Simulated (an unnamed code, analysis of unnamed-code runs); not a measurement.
# V_O (site 2) in Li3VO4 (Pmn2_1), charge +1

How does the lattice of Li3VO4 (Pmn2_1) respond to V_O (site 2) at charge +1, and which states lie at the filling edge? The model is a cell of 128 host atoms with 1 O taken out.

Main program and level: unnamed code; plane-wave PAW DFT, LDA; relaxation and single points of a defect supercell at fixed charge in a uniform background.

### Step 1. Starting point

The cell holds 127 atoms: 48 Li, 16 V and 63 O. Its edges and angles: a = 12.377 Å, b = 10.656 Å, c = 9.629 Å, α = 90.0°, β = 90.0°, γ = 90.0°. It derives from Li3VO4 (space group Pmn2_1). Nearest the centre at fractional (0.250, 0.568, 0.305): V8 at 1.70 Å, Li35 at 1.92 Å, Li34 at 1.92 Å, Li52 at 1.94 Å, O16 at 2.76 Å, O12 at 2.81 Å, O13 at 2.81 Å, Li37 at 2.89 Å. The cell carries charge +1.

The host's dielectric constants go in as inputs: (3.25, 3.13, 3.33) for the electrons alone, (6.65, 6.29, 7.70) with the ions, from a response run on this crystal (DFPT, PBEsol) at that run's own cell.

The cell's shortest repeat is 9.6 Å.

Spin is on, and the cell's moment is fixed at 1 μB.

### Step 2. Geometry, LDA

Each atom starts 0.08 Å or so off its site in a random direction: a symmetric start keeps its symmetry, and would miss off-centre moves and Jahn–Teller distortions. Forces are taken at the zone centre alone. The cell holds 1 electron fewer than the neutral one, with a uniform background that keeps it neutral on the whole. The electron count is odd, so at least one spin is unpaired; this run locks the moment at 1 μB.

The input, qp1_M1.relax_smeared/input.yaml:

```yaml
crystal:
  lattice:
    - [6.18849639, 0.0, 0.0]
    - [0.0, 5.3281041, 0.0]
    - [0.0, 0.0, 4.81457782]
  atoms:
    - { symbol: Li, position: [0.247425, 0.66717686, 0.01086476] }
    - { symbol: Li, position: [0.252575, 0.33282314, 0.51086476] }
    - { symbol: Li, position: [0.747425, 0.33282314, 0.51086476] }
    - { symbol: Li, position: [0.752575, 0.66717686, 0.01086476] }
    - { symbol: Li, position: [0.5, 0.16935852, 0.01129038] }
    - { symbol: Li, position: [0.0, 0.83064148, 0.51129038] }
    - { symbol: V, position: [0.0, 0.16893269, 0.00149756] }
    - { symbol: V, position: [0.5, 0.83106731, 0.50149756] }
    - { symbol: O, position: [0.2270665, 0.32074989, 0.11126628] }
    - { symbol: O, position: [0.0, 0.17122012, 0.64871975] }
    - { symbol: O, position: [0.7729335, 0.32074989, 0.11126628] }
    - { symbol: O, position: [0.2729335, 0.67925011, 0.61126628] }
    - { symbol: O, position: [0.7270665, 0.67925011, 0.61126628] }
    - { symbol: O, position: [0.5, 0.13528859, 0.61002623] }
    - { symbol: O, position: [0.0, 0.86471141, 0.11002623] }
    - { symbol: O, position: [0.5, 0.82877988, 0.14871975] }
  supercell: [2, 2, 2]
  defects: [{ vacancy: 45 }]
total_charge: 1
basis:
  ecutwfc: 420
  xc_grid: 2
hamiltonian:
  xc: lda
kpoints:
  mp_grid: { grid: [1, 1, 1] }
magnetization:
  spin_polarized: true
  initial_magnetization: 1
  spin_locking: { lock_magnetization: hard }
scf:
  occupations: { method: fermi_dirac, width: 0.01 }
  max_iter: 100
output:
  forces: true
  charged_corrections: { epsilon: [3.25, 3.13, 3.33], static_epsilon: [6.65, 6.29, 7.7] }
relax:
  f_tol: 0.01
  max_steps: 80
  random_displacement: { amplitude: 0.08, seed: 7 }
checkpoint:
  write: "../qp1_M1.relax_smeared.run"
  compress: false
  write_wavefunctions: true
  write_every: 100000
```

The run is started by

```bash
$ dft run input.yaml --threads 4 --pin off --max-ram 7536MiB --backend cpu --events-out ev --progress --plain --runs-dir out
```

Numbers of over 12 decimals in the logs are rounded to 6 here.

The log of the run:

```text
[... repeated set-up lines and file paths are left out, and long positions are rounded to six places ...]
Engine: dft, x86_64-unknown-linux-gnu
Pseudopotentials: kind: paw
Pseudopotential: Li, paw, valence charge 3, recommended cutoff 420 eV (normal), Li.paw
Pseudopotential: V, paw, valence charge 13, recommended cutoff 420 eV (normal), V.paw
Pseudopotential: O, paw, valence charge 6, recommended cutoff 420 eV (normal), O.paw
Functional definition: SPW92
  exchange = slater_x
  correlation = pw_c
Crystal: 127 atoms, lattice volume = 1270.007 Å³
Basis set: ecut = 420 eV, 24799 PW (Γ), exchange–correlation on 180×144×144 points (8 copies of the dense FFT grid, shifted against one another)
Bands: 492, of which v1, the nominal top of the filled ones, is band 365 counted from 1 (364 counted from 0)
Symmetry: 1 space group operations
k-points: 1
Non-local potential: Li, projectors of the file, l = 0: 3, l = 1: 2, l = 2: 1
Non-local potential: V, projectors of the file, l = 0: 3, l = 1: 2, l = 2: 3, l = 3: 1
Non-local potential: O, projectors of the file, l = 0: 2, l = 1: 2, l = 2: 1
PAW form: soft (Blöchl's): semilocal exchange-correlation on the pseudo side does not see the compensation charge
PAW frozen core: V, regenerated for the run's functional, and the local potential with it (the file was generated under x = pbe(κ = 0.804, μ = 0.219515), c = pbe(β = 0.066725))
PAW frozen core: O, regenerated for the run's functional, and the local potential with it (the file was generated under x = pbe(κ = 0.804, μ = 0.219515), c = pbe(β = 0.066725))
PAW one-centre angular grid: Li, 110 points (default); XC on 64 Gauss nodes
PAW one-centre angular grid: V, 590 points (default); XC on 64 Gauss nodes
PAW one-centre angular grid: O, 110 points (default); XC on 64 Gauss nodes
Initial density: superposition of atomic densities (chi_scale 0.1, normalization cell, long waves kept (reshape's long-wave potential 0.37 eV rms))
Starting moments: Σ|m| = 1 μB on 127 of 127 sites
Initial wavefunctions: pseudopotential atomic-orbital guess
Functional: x = slater, c = lda
SCF iter   1: F=—  HF=-90598.609752 eV  |F-HF|=—  |Δ(HF+E_count)|=         —  Δρ=5.25e-2 (↑5.25e-2 ↓5.21e-2)  dr2=1.82e2  dr2_m=1.33e-1  M=1.000 μB ∫|m|=1.045 μB  β_m=0.30  ethr=3.10e-3  ⟨swp⟩=5.0  Hψ=3182  notcnv=0  defer=66
preconditioner: auto → Resta (q_TF=auto, 2.487 Å⁻¹)  ε∞=5.2  [insulator: Δε(μ)=0.041 eV  Ē_g=11.475 eV  σ=0.010 eV  W_gap=0.77  n_scr=334 (ndim 8)  ℏωp=23.4 eV  f_vac=0.000  D(μ)=21.27/eV (n_scr^D=106)  ε∞_Penn≈5.2]
spin=Collinear: Resta preconditioning applied to the charge; magnetization (m = ρ↑ − ρ↓) channel mixes plain (no charge-response kernel on spin).
SCF iter   2: F=—  HF=-90580.645840 eV  |F-HF|=—  |Δ(HF+E_count)|=    1.80e1  Δρ=3.02e-2 (↑2.80e-2 ↓3.02e-2)  dr2=4.46e1  dr2_m=1.17e-1  M=1.000 μB ∫|m|=1.081 μB  β_m=0.29  ethr=3.10e-3  ⟨swp⟩=4.0  Hψ=1912  notcnv=0  defer=230
SCF iter   3: F=—  HF=-90574.893958 eV  |F-HF|=—  |Δ(HF+E_count)|=    5.75e0  Δρ=1.66e-2 (↑1.58e-2 ↓1.66e-2)  dr2=1.38e1  dr2_m=1.30e-1  M=1.000 μB ∫|m|=1.081 μB  β_m=0.48  ethr=3.10e-3  ⟨swp⟩=3.0  Hψ=1744  notcnv=0  defer=246
SCF iter   4: F=—  HF=-90572.297681 eV  |F-HF|=—  |Δ(HF+E_count)|=    2.60e0  Δρ=6.87e-3 (↑6.87e-3 ↓6.73e-3)  dr2=2.33e0  dr2_m=5.92e-3  M=1.000 μB ∫|m|=1.133 μB  β_m=0.54  ethr=1.89e-3  ⟨swp⟩=3.0  Hψ=1494  notcnv=0  defer=244
SCF iter   5: F=—  HF=-90572.132581 eV  |F-HF|=—  |Δ(HF+E_count)|=   1.65e-1  Δρ=4.16e-3 (↑4.16e-3 ↓4.15e-3)  dr2=9.84e-1  dr2_m=2.71e-3  M=1.000 μB ∫|m|=1.177 μB  β_m=0.49  ethr=3.19e-4  ⟨swp⟩=2.0  Hψ=1528  notcnv=0  defer=246
SCF iter   6: F=—  HF=-90572.052589 eV  |F-HF|=—  |Δ(HF+E_count)|=   8.00e-2  Δρ=2.18e-3 (↑2.18e-3 ↓1.96e-3)  dr2=2.40e-1  dr2_m=3.55e-3  M=1.000 μB ∫|m|=1.189 μB  β_m=0.51  ethr=1.35e-4  ⟨swp⟩=4.0  Hψ=2047  notcnv=0  defer=244
SCF iter   7: F=—  HF=-90572.043140 eV  |F-HF|=—  |Δ(HF+E_count)|=   9.45e-3  Δρ=9.54e-4 (↑9.54e-4 ↓9.09e-4)  dr2=4.67e-2  dr2_m=7.91e-4  M=1.000 μB ∫|m|=1.189 μB  β_m=0.53  ethr=3.29e-5  ⟨swp⟩=3.5  Hψ=1357  notcnv=0  defer=244
SCF iter   8: F=—  HF=-90572.045847 eV  |F-HF|=—  |Δ(HF+E_count)|=   2.71e-3  Δρ=4.35e-4 (↑4.24e-4 ↓4.35e-4)  dr2=9.86e-3  dr2_m=2.88e-5  M=1.000 μB ∫|m|=1.187 μB  β_m=0.53  ethr=6.41e-6  ⟨swp⟩=3.5  Hψ=1359  notcnv=0  defer=244
SCF iter   9: F=—  HF=-90572.047061 eV  |F-HF|=—  |Δ(HF+E_count)|=   1.21e-3  Δρ=3.02e-4 (↑2.96e-4 ↓3.02e-4)  dr2=5.24e-3  dr2_m=4.93e-6  M=1.000 μB ∫|m|=1.186 μB  β_m=0.49  ethr=1.35e-6  ⟨swp⟩=3.0  Hψ=1353  notcnv=0  defer=244
SCF iter  10: F=—  HF=-90572.046805 eV  |F-HF|=—  |Δ(HF+E_count)|=   2.56e-4  Δρ=1.07e-4 (↑1.01e-4 ↓1.07e-4)  dr2=5.34e-4  dr2_m=2.53e-6  M=1.000 μB ∫|m|=1.185 μB  β_m=0.54  ethr=7.19e-7  ⟨swp⟩=3.0  Hψ=1349  notcnv=0  defer=244
SCF iter  11: F=—  HF=-90572.049560 eV  |F-HF|=—  |Δ(HF+E_count)|=   2.76e-3  Δρ=4.70e-5 (↑4.70e-5 ↓4.26e-5)  dr2=1.20e-4  dr2_m=6.76e-7  M=1.000 μB ∫|m|=1.184 μB  β_m=0.52  ethr=7.32e-8  ⟨swp⟩=2.0  Hψ=1575  notcnv=0  defer=244
SCF iter  12: F=—  HF=-90572.049562 eV  |F-HF|=—  |Δ(HF+E_count)|=   1.54e-6  Δρ=3.56e-5 (↑3.56e-5 ↓3.38e-5)  dr2=7.26e-5  dr2_m=7.84e-7  M=1.000 μB ∫|m|=1.184 μB  β_m=0.48  ethr=1.64e-8  ⟨swp⟩=2.0  Hψ=1469  notcnv=0  defer=244
SCF iter  13: F=—  HF=-90572.049558 eV  |F-HF|=—  |Δ(HF+E_count)|=   3.33e-6  Δρ=1.49e-5 (↑1.49e-5 ↓1.43e-5)  dr2=1.32e-5  dr2_m=1.40e-7  M=1.000 μB ∫|m|=1.184 μB  β_m=0.54  ethr=9.95e-9  ⟨swp⟩=2.5  Hψ=1246  notcnv=0  defer=244
SCF iter  14: F=—  HF=-90572.049559 eV  |F-HF|=—  |Δ(HF+E_count)|=   8.06e-7  Δρ=1.12e-5 (↑1.10e-5 ↓1.12e-5)  dr2=7.64e-6  dr2_m=2.90e-8  M=1.000 μB ∫|m|=1.184 μB  β_m=0.52  ethr=1.81e-9  ⟨swp⟩=2.0  Hψ=1233  notcnv=0  defer=244
SCF iter  15: F=—  HF=-90572.049559 eV  |F-HF|=—  |Δ(HF+E_count)|=   3.96e-8  Δρ=8.12e-6 (↑7.98e-6 ↓8.12e-6)  dr2=3.98e-6  dr2_m=1.52e-9  M=1.000 μB ∫|m|=1.184 μB  β_m=0.41  ethr=1.05e-9  ⟨swp⟩=2.0  Hψ=1336  notcnv=0  defer=244
SCF iter  16: F=-90572.049558 eV  HF=-90572.049559 eV  |F-HF|=1.94e-7  |Δ(HF+E_count)|=   5.17e-7  Δρ=2.47e-6 (↑2.47e-6 ↓2.25e-6)  dr2=3.41e-7  dr2_m=5.83e-9  M=1.000 μB ∫|m|=1.183 μB  ethr=3.43e-10  ⟨swp⟩=3.0  Hψ=1778  notcnv=0
SCF 1 converged in 16 iterations: F = -90572.049558 eV  dr2 = 3.41e-7
  greatest PAW one-centre occupation: 1.000 electrons in one spin orbital (limit 2), on the Li atom at site 81 (counted from 0), in its partial waves of l = 0
relax step   1: F+E_penalty+E_count = -90572.04955845 eV  Δ(F+E_penalty+E_count) = +0.000e0 eV  max|allowed force component| = 8.047e0 eV/Å  Δτ_max = 0.0000 Å  (16 SCF iters, dr2 threshold 2.50e-6 eV, accepted)
[... the SCF cycles and remarks between the steps are left out from here to the last step ...]
relax step   2: F+E_penalty+E_count = -90577.33107422 eV  Δ(F+E_penalty+E_count) = -5.282e0 eV  max|allowed force component| = 3.481e0 eV/Å  Δτ_max = 0.1948 Å  (9 SCF iters, dr2 threshold 1.00e-4 eV, accepted)
relax step   3: F+E_penalty+E_count = -90579.28268773 eV  Δ(F+E_penalty+E_count) = -1.952e0 eV  max|allowed force component| = 5.815e-1 eV/Å  Δτ_max = 0.1949 Å  (8 SCF iters, dr2 threshold 1.00e-4 eV, accepted)
relax step   4: F+E_penalty+E_count = -90579.44984878 eV  Δ(F+E_penalty+E_count) = -1.672e-1 eV  max|allowed force component| = 3.799e-1 eV/Å  Δτ_max = 0.1755 Å  (8 SCF iters, dr2 threshold 2.11e-5 eV, accepted)
relax step   5: F+E_penalty+E_count = -90579.32850523 eV  Δ(F+E_penalty+E_count) = +1.213e-1 eV  max|allowed force component| = 7.977e-1 eV/Å  Δτ_max = 0.2000 Å  (9 SCF iters, dr2 threshold 9.02e-6 eV, rejected (line search))
relax step   6: F+E_penalty+E_count = -90579.47870784 eV  Δ(F+E_penalty+E_count) = -2.886e-2 eV  max|allowed force component| = 3.011e-2 eV/Å  Δτ_max = 0.0534 Å  (12 SCF iters, accepted)
SCF iter   1: F=—  HF=-90579.477227 eV  |F-HF|=—  |Δ(HF+E_count)|=         —  Δρ=1.82e-4 (↑1.77e-4 ↓1.82e-4)  dr2=1.43e-3  dr2_m=6.99e-6  M=1.000 μB ∫|m|=1.179 μB  β_m=0.30  ethr=2.80e-6  ⟨swp⟩=4.0  Hψ=2280  notcnv=0  defer=245
SCF iter   2: F=—  HF=-90579.477115 eV  |F-HF|=—  |Δ(HF+E_count)|=   1.12e-4  Δρ=1.16e-4 (↑1.16e-4 ↓1.16e-4)  dr2=4.85e-4  dr2_m=4.48e-6  M=1.000 μB ∫|m|=1.179 μB  β_m=0.42  ethr=1.96e-7  ⟨swp⟩=1.0  Hψ=1132  notcnv=0  defer=245
SCF iter   3: F=—  HF=-90579.477060 eV  |F-HF|=—  |Δ(HF+E_count)|=   5.44e-5  Δρ=6.94e-5 (↑6.69e-5 ↓6.94e-5)  dr2=2.33e-4  dr2_m=8.69e-7  M=1.000 μB ∫|m|=1.178 μB  β_m=0.48  ethr=6.65e-8  ⟨swp⟩=2.0  Hψ=1371  notcnv=0  defer=245
SCF iter   4: F=—  HF=-90579.476902 eV  |F-HF|=—  |Δ(HF+E_count)|=   1.59e-4  Δρ=2.86e-5 (↑2.86e-5 ↓2.63e-5)  dr2=4.53e-5  dr2_m=8.70e-8  M=1.000 μB ∫|m|=1.178 μB  β_m=0.43  ethr=3.19e-8  ⟨swp⟩=2.0  Hψ=1407  notcnv=0  defer=245
SCF iter   5: F=—  HF=-90579.479528 eV  |F-HF|=—  |Δ(HF+E_count)|=   2.63e-3  Δρ=1.03e-5 (↑1.03e-5 ↓1.03e-5)  dr2=4.27e-6  dr2_m=3.49e-8  M=1.000 μB ∫|m|=1.178 μB  β_m=0.66  ethr=6.21e-9  ⟨swp⟩=2.0  Hψ=1432  notcnv=0  defer=245
SCF iter   6: F=—  HF=-90579.479528 eV  |F-HF|=—  |Δ(HF+E_count)|=   3.19e-7  Δρ=9.14e-6 (↑9.14e-6 ↓8.36e-6)  dr2=4.40e-6  dr2_m=4.95e-9  M=1.000 μB ∫|m|=1.178 μB  β_m=0.66  ethr=5.86e-10  ⟨swp⟩=2.0  Hψ=1428  notcnv=0  defer=245
SCF iter   7: F=—  HF=-90579.479528 eV  |F-HF|=—  |Δ(HF+E_count)|=   4.83e-7  Δρ=2.65e-6 (↑2.65e-6 ↓2.31e-6)  dr2=3.29e-7  dr2_m=2.98e-9  M=1.000 μB ∫|m|=1.178 μB  β_m=0.68  ethr=5.86e-10  ⟨swp⟩=2.0  Hψ=1403  notcnv=0  defer=245
SCF iter   8: F=-90579.479528 eV  HF=-90579.479528 eV  |F-HF|=3.53e-8  |Δ(HF+E_count)|=   9.66e-9  Δρ=1.10e-6 (↑1.10e-6 ↓1.10e-6)  dr2=6.55e-8  dr2_m=1.73e-10  M=1.000 μB ∫|m|=1.178 μB  ethr=1.37e-11  ⟨swp⟩=3.0  Hψ=2348  notcnv=0
SCF 7 converged in 8 iterations: F = -90579.479528 eV  dr2 = 6.55e-8
relax step   7: F+E_penalty+E_count = -90579.47952752 eV  Δ(F+E_penalty+E_count) = -8.197e-4 eV  max|allowed force component| = 5.969e-3 eV/Å  Δτ_max = 0.0155 Å  (8 SCF iters, accepted)
NSCF: frozen V_eff on 1 k-points
the band table was solved once a step of the walk had ended and its energy, with any forces and stress, was formed, with the checks that follow a solve (3517 applications of the Hamiltonian). They found nothing against the state; [...]
SCF converged after 8 iterations
Stability checked in part: among states of this total moment the steps that led to this state did not find it unstable. No probe was made; neither looks for a lower state of another moment (fixed_total_moment; see scf.lower_state_search)
Magnetization: 1.0000 μB (365.0000 up, 364.0000 down)
Absolute magnetization: 1.1788 μB (∫|ρ↑−ρ↓|, with the PAW one-centre terms)
Spin contamination: 0.0051 ħ² per cell (⟨S²⟩ above its minimum at these occupations)
Per-site moments (μB) at R_I (Å): [(-9.999571337579766e-5, 0.783913), (-8.250093964135785e-5, 0.774485), (-8.287881093789479e-5, 0.774554), [... 124 left out ...]
Free energy (F): -90579.479528 eV
Harris-Foulkes:  -90579.479528 eV  (|F-HF|=3.53e-8)
Internal energy: -90579.479528 eV  (E = F + TS)
E sigma→0 (E₀):  -90579.479528 eV
Fermi energy:    5.560357 (↑ 5.798975, ↓ 4.678929) eV
--- Per-component energies (eV) ---
  E_band       = -9626.292720
  E_kinetic    = 17494.319678
  E_local      = -56897.095641  (includes V_loc(G=0)·N_el)
  E_nonlocal   = 839.543766
  E_hartree    = 22065.576750
  E_xc         = -7168.775042
  E_vxc        = -9205.689650  (∫ρ·V_xc dr)
  E_paw        = -27110.630409  (= ΣΔE_a)
  E_vpaw       = -5988.690436  (= ΣTr[D̂ρ^β])
  E_aug_tail   = 0.160908  (compensation charges beyond the density's cutoff)
  E_ewald      = -39814.223989
  E_core_change = 11.644450  (= ΣΔE_core)
  E_smearing   = -0.000000  (= −TS)
  E_closure    = -0.000000  (closes the sum)
  E_deformation_potential = 15.779719  (in the stress; not in F)
  Σ components = -90579.479528   (vs F -90579.479528, Δ=0.00e0)
--- Forces (eV/Å), atoms counted from 1 ---
  atom   1  Li     0.00186697     0.00253054    -0.00049693
  atom   2  Li    -0.00109234     0.00046764    -0.00095387
  [... 5 atoms left out ...]
  atom   8  V      0.00077154     0.00344800    -0.00350314
  [... 3 atoms left out ...]
  atom  12  O     -0.00102554    -0.00093655     0.00344800
  atom  13  O      0.00083555    -0.00159562     0.00233826
  [... 2 atoms left out ...]
  atom  16  O      0.00090324     0.00040787    -0.00370058
  [... 15 atoms left out ...]
  atom  32  O      0.00093012     0.00089467     0.00480306
  [... 1 atom left out ...]
  atom  34  Li    -0.00069155     0.00125042     0.00319061
  atom  35  Li     0.00282188     0.00176830     0.00214092
  [... 1 atom left out ...]
  atom  37  Li     0.00061728    -0.00396316     0.00029318
  [... 5 atoms left out ...]
  atom  43  O     -0.00078390     0.00251898     0.00040839
  [... 8 atoms left out ...]
  atom  52  Li    -0.00001896    -0.00007860    -0.00392074
  [... 75 atoms left out ...]
  max |Σ_I F_I| component: 1.68e-5 eV/Å
--- Charged-cell corrections in eV (Makov–Payne, q = +1.000 e, ε = [6.650, 6.290, 7.700]) ---
  F (periodic)     = -90579.479528  (uncorrected; the corrections below are reported, never added to it)
  E_corr1          = +0.267545  (monopole, q²α_M/2ε̄L, of the cell on which ε is isotropic)
  F Makov-Payne    = -90579.211983  (F + E_corr1; no measured alignment; for a localised charge, not one spread in a band: unchecked)
  no potential alignment in this run, which stands beside a crystal: run the host's input off dft write-host-input, and read the two finished runs by dft place-levels (neither reads a slab, a wire or a sheet, whose cell leaves a vacuum)
--- Band table (eV) ---
  k-point 0 ↑: bands = ["-59.5542", "-59.3656", "-59.2610", "-59.2549", [... 484 left out ...] "14.2465", "14.2496", "14.2845", "14.3363"]
  k-point 0 ↓: bands = ["-59.3616", "-59.2592", "-59.2538", "-59.2534", [... 484 left out ...] "14.2478", "14.2604", "14.2885", "14.3403"]
--- Relaxed structure (7 steps of the walk, 6 accepted, 0 SCFs on fresh bases) ---
  F+E_penalty+E_count = -90579.47952752 eV   max|allowed force component| = 5.969e-3 eV/Å
  atoms:
    - { symbol: Li, position: [0.121933, 0.332600, 0.002374] }
    - { symbol: Li, position: [0.124115, 0.163331, 0.255164] }
    [... 5 atoms left out ...]
    - { symbol: V, position: [0.250109, 0.400476, 0.246450] }
    [... 3 atoms left out ...]
    - { symbol: O, position: [0.134416, 0.339038, 0.307209] }
    - { symbol: O, position: [0.365823, 0.339089, 0.307214] }
    [... 2 atoms left out ...]
    - { symbol: O, position: [0.250104, 0.418691, 0.073519] }
    [... 15 atoms left out ...]
    - { symbol: O, position: [0.250127, 0.411826, 0.570763] }
    [... 1 atom left out ...]
    - { symbol: Li, position: [0.104901, 0.683571, 0.243987] }
    - { symbol: Li, position: [0.395264, 0.683481, 0.244068] }
    [... 1 atom left out ...]
    - { symbol: Li, position: [0.250133, 0.588720, -0.005706] }
    [... 5 atoms left out ...]
    - { symbol: O, position: [0.385247, 0.659581, 0.053234] }
    [... 8 atoms left out ...]
    - { symbol: Li, position: [0.250141, 0.590654, 0.562766] }
    [... 75 atoms left out ...]
```

The job ended after 2 min (4 threads of Intel Xeon 6975P-C (Granite Rapids), shared host; peak memory 3.6 GiB).

Step by step:

```
step  energy less that of the first step (eV)  largest force component (eV/Å)
   1                                   0.0000                          8.0473
   2                                  -5.2815                          3.4807
   3                                  -7.2331                          0.5815
   4                                  -7.4003                          0.3799
   5                                  -7.2789                          0.7977
   6                                  -7.4291                          0.0301
   7                                  -7.4300                          0.0060
```

Relaxation step 5 was tried and not accepted.

The atoms that moved most (Å, from the sites as typed, ahead of the random displacement, the mean shift of all atoms taken out):

| atom | dx | dy | dz | length |
| --- | --- | --- | --- | --- |
| Li52 | 0.000 | 0.064 | 0.549 | 0.553 |
| Li34 | -0.267 | 0.183 | -0.111 | 0.342 |
| Li35 | 0.265 | 0.182 | -0.110 | 0.340 |
| V8 | -0.001 | -0.160 | -0.042 | 0.165 |
| O61 | 0.000 | 0.015 | -0.139 | 0.140 |
| Li37 | 0.000 | 0.044 | -0.110 | 0.118 |
| Li49 | -0.059 | 0.035 | 0.014 | 0.071 |
| Li50 | 0.059 | 0.035 | 0.015 | 0.070 |

The largest force component ends at 0.0060 eV/Å, within the tolerance of 0.01 eV/Å. The energy fell by 7.43 eV, counted from the randomly displaced start.

The atoms nearest to the centre after the run:

| atom | distance (Å) |
| --- | --- |
| V8 | 1.869 |
| Li34 | 2.258 |
| Li35 | 2.258 |
| Li52 | 2.494 |
| O16 | 2.736 |
| O12 | 2.825 |
| O13 | 2.826 |
| Li37 | 3.000 |
| O32 | 3.050 |

[end of part 1 of 2]

[Logs are printed without paths, hosts, clocks, repeated set-up lines and the standing remarks that a program may print on its own settings, such as how far it seeks lower states.]

[Hosts, paths, dates, database ids (printed as entryN), source tags and the programs' standing remarks are cut or masked in the printed files.]

[A defect's name tells the site on which it was built; relaxed atoms can leave that site.]

[For some hosts the program warned that the k-mesh of the response run may be too coarse for force constants and the static dielectric constant; such warnings are not shown here.]
